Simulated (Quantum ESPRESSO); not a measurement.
## ZrO2 (Cubic zirconia): pressure against volume, fitted and tested on a withheld row

The database entry behind the starting cell differs from later determinations by our own check (about 0.5 % short), so it need not match the best structure at ambient conditions.

System: ZrO2 (Cubic zirconia), 1 Zr and 2 O in the cell, space group Fm-3m. From the study “ZrO2 (Cubic zirconia): a worked LO-TO splitting”.

Method: DFT LDA, scalar-relativistic, plane waves, PseudoDojo norm-conserving pseudopotentials (Quantum ESPRESSO 7.5). Settings shared by all rows: cutoff 92 Ry, 8×8×8 k-mesh, fixed occupations, SCF threshold 1.00e-12 Ry.

Each row is one run; the cell is scaled evenly and the fractional positions agree within 0.0002.

Results; the value marked ? is withheld (times on 4 MPI ranks of Intel Xeon at 2.60GHz (Ice Lake), shared host):

| volume (Å³/atom) | pressure (GPa) | time |
| --- | --- | --- |
| 9.9352 | 19.10 | 11 s |
| 10.252 | 8.81 | 11 s |
| 10.569 | 0.00 | 10 s |
| 10.886 | ? | 10 s |
| 11.204 | -13.98 | 13 s |

**Question.** What pressure should the row at volume = 10.886 Å³/atom hold? Fit a suitable law to the other rows.

**Law.** The bulk modulus is B = −dP/d ln V, and it changes with volume, so the pressure is fitted as a parabola in u = ln(V/10.569). In symbols, P = c0 + c1 u + c2 u², with pressure in GPa.

**Fit.** Least squares on 4 rows gives c0 = -0.019732, c1 = -273.101 and c2 = 580.894.

| volume (Å³/atom) | u | computed | fit | computed − fit |
| --- | --- | --- | --- | --- |
| 9.9352 | -0.061841 | 19.10 | 19.091 | 0.009 |
| 10.252 | -0.030452 | 8.81 | 8.836 | -0.026 |
| 10.569 | 0 | 0.00 | -0.020 | 0.020 |
| 11.204 | 0.058346 | -13.98 | -13.977 | -0.003 |

At V = 10.569, where u = 0, the slope gives B = −dP/d ln V = 273 GPa. The fit crosses zero pressure at u = -7.2e-5, V = 10.57 Å³/atom.

**Prediction.** At volume = 10.886 Å³/atom, u = 0.029552, so the law predicts -7.583 GPa. The computed value is -7.53 GPa, 0.053 above the prediction (0.7 % of it). The row lies between fitted rows, so this is an interpolation.

[Hosts, paths, dates, database ids (printed as entryN), source tags and the programs' standing remarks are cut or masked in the printed files.]
